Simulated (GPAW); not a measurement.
The S K edge of atom 3 in K2S (Fm-3m), with 8 K at 3.20 Å (cubic, site symmetry m-3m), was computed in 3 ways: full core hole (charged cell), half core hole and no core hole. Program and functional: GPAW, LDA, Gaussian full width 0.9 eV up to 4 eV, rising linearly to 3.5 eV at 25 eV; cells of 3 and 12 atoms (the run without a hole in the smaller).

Each run is counted from its own lowest empty level or Fermi level and scaled to a mean of 1 over its first 20 eV.

| E (eV) | run 1 | run 2 | run 3 |
| --- | --- | --- | --- |
| -2.0 | 0.00 | 0.00 | 0.00 |
| -1.4 | 0.00 | 0.00 | 0.00 |
| -0.8 | 0.00 | 0.00 | 0.00 |
| -0.2 | 0.00 | 0.00 | 0.00 |
| 0.4 | 0.06 | 0.07 | 0.09 |
| 1.0 | 0.37 | 0.41 | 0.41 |
| 1.6 | 0.75 | 0.83 | 0.99 |
| 2.2 | 0.52 | 0.44 | 0.53 |
| 2.8 | 1.05 | 0.84 | 0.57 |
| 3.4 | 1.90 | 1.51 | 1.33 |
| 4.0 | 1.20 | 1.26 | 1.21 |
| 4.6 | 0.85 | 0.91 | 0.87 |
| 5.2 | 1.45 | 1.30 | 1.21 |
| 5.8 | 1.75 | 1.44 | 1.19 |
| 6.4 | 2.01 | 1.81 | 1.42 |
| 7.0 | 2.22 | 2.48 | 2.27 |
| 7.6 | 1.65 | 2.23 | 2.71 |
| 8.2 | 0.86 | 1.26 | 1.82 |
| 8.8 | 0.54 | 0.74 | 0.94 |
| 9.4 | 0.63 | 0.75 | 0.88 |
| 10.0 | 0.68 | 0.80 | 0.95 |
| 10.6 | 0.64 | 0.75 | 0.85 |
| 11.2 | 0.72 | 0.79 | 0.88 |
| 11.8 | 0.82 | 0.87 | 0.96 |
| 12.4 | 0.75 | 0.78 | 0.87 |
| 13.0 | 0.61 | 0.62 | 0.69 |
| 13.6 | 0.60 | 0.58 | 0.59 |
| 14.2 | 0.66 | 0.61 | 0.58 |
| 14.8 | 0.72 | 0.65 | 0.59 |
| 15.4 | 0.77 | 0.69 | 0.62 |
| 16.0 | 0.87 | 0.77 | 0.68 |
| 16.6 | 0.99 | 0.87 | 0.78 |
| 17.2 | 1.14 | 0.99 | 0.90 |
| 17.8 | 1.28 | 1.14 | 1.03 |
| 18.4 | 1.36 | 1.27 | 1.16 |
| 19.0 | 1.36 | 1.33 | 1.25 |
| 19.6 | 1.28 | 1.29 | 1.25 |
| 20.2 | 1.16 | 1.19 | 1.18 |
| 20.8 | 1.05 | 1.07 | 1.09 |
| 21.4 | 0.98 | 0.99 | 1.02 |
| 22.0 | 0.96 | 0.96 | 0.99 |
| 22.6 | 0.96 | 0.97 | 0.99 |
| 23.2 | 0.97 | 0.98 | 0.99 |
| 23.8 | 0.95 | 0.98 | 0.97 |
| 24.4 | 0.92 | 0.95 | 0.95 |
| 25.0 | 0.90 | 0.92 | 0.92 |
| 25.6 | 0.90 | 0.90 | 0.90 |
| 26.2 | 0.92 | 0.91 | 0.90 |
| 26.8 | 0.95 | 0.94 | 0.93 |
| 27.4 | 0.96 | 0.96 | 0.97 |
| 28.0 | 0.95 | 0.97 | 1.00 |
| 28.6 | 0.92 | 0.95 | 1.00 |
| 29.2 | 0.88 | 0.92 | 0.97 |
| 29.8 | 0.83 | 0.87 | 0.91 |
| 30.4 | 0.78 | 0.80 | 0.84 |
| 31.0 | 0.73 | 0.74 | 0.76 |

Which run is which?

Run 1: full core hole (charged cell) (area from −2 to 6 eV 5.8, main maxima 1.6 eV (0.75), 3.5 eV (1.92), 6.9 eV (2.24), 11.9 eV (0.82) and 18.7 eV (1.37)). Run 2: half core hole (area from −2 to 6 eV 5.3, main maxima 1.6 eV (0.83), 3.6 eV (1.58), 7.2 eV (2.55), 11.8 eV (0.87) and 19.1 eV (1.33)). Run 3: no core hole (area from −2 to 6 eV 4.9, main maxima 1.7 eV (1.01), 3.6 eV (1.43), 7.5 eV (2.73) and 19.3 eV (1.26)). With each curve scaled to its own mean, the area from −2 to 6 eV with the hole is 5.8 against 4.9, and the centre of weight from −1 to 20 eV moves by +0.1 eV: the hole pulls the absorber's empty states down.

Wall times in the study that this comes from, which may hold more runs than are used here (GPAW, LDA, K2S, cutoff 430 eV), all on 4 MPI ranks of Arm Neoverse V2, shared host:

| run | atoms | k-mesh | spectrum's k-mesh | empty bands | core hole | wall time |
| --- | --- | --- | --- | --- | --- | --- |
| SCF | 3 | 6×6×6 | – | – | – | 3.9 s |
| core-level spectrum | 3 | 6×6×6 | 5×5×5 | 63 | – | 11 s |
| core-level spectrum | 12 | 3×3×3 | 3×3×3 | 242 | FCH | 96 s |
| core-level spectrum | 12 | 3×3×3 | 3×3×3 | 242 | HCH | 96 s |

[Hosts, paths, dates, database ids (printed as entryN), source tags and the programs' standing remarks are cut or masked in the printed files.]

[Lists of maxima count a maximum above −3 eV only where it reaches 4 % of the highest in the window and stands out from its surroundings by 2 % of it (1.5 % where it reaches 55 %); shoulders and weaker maxima are passed over, and of the rest the first, up to two pre-edge ones and the few strongest are named.]
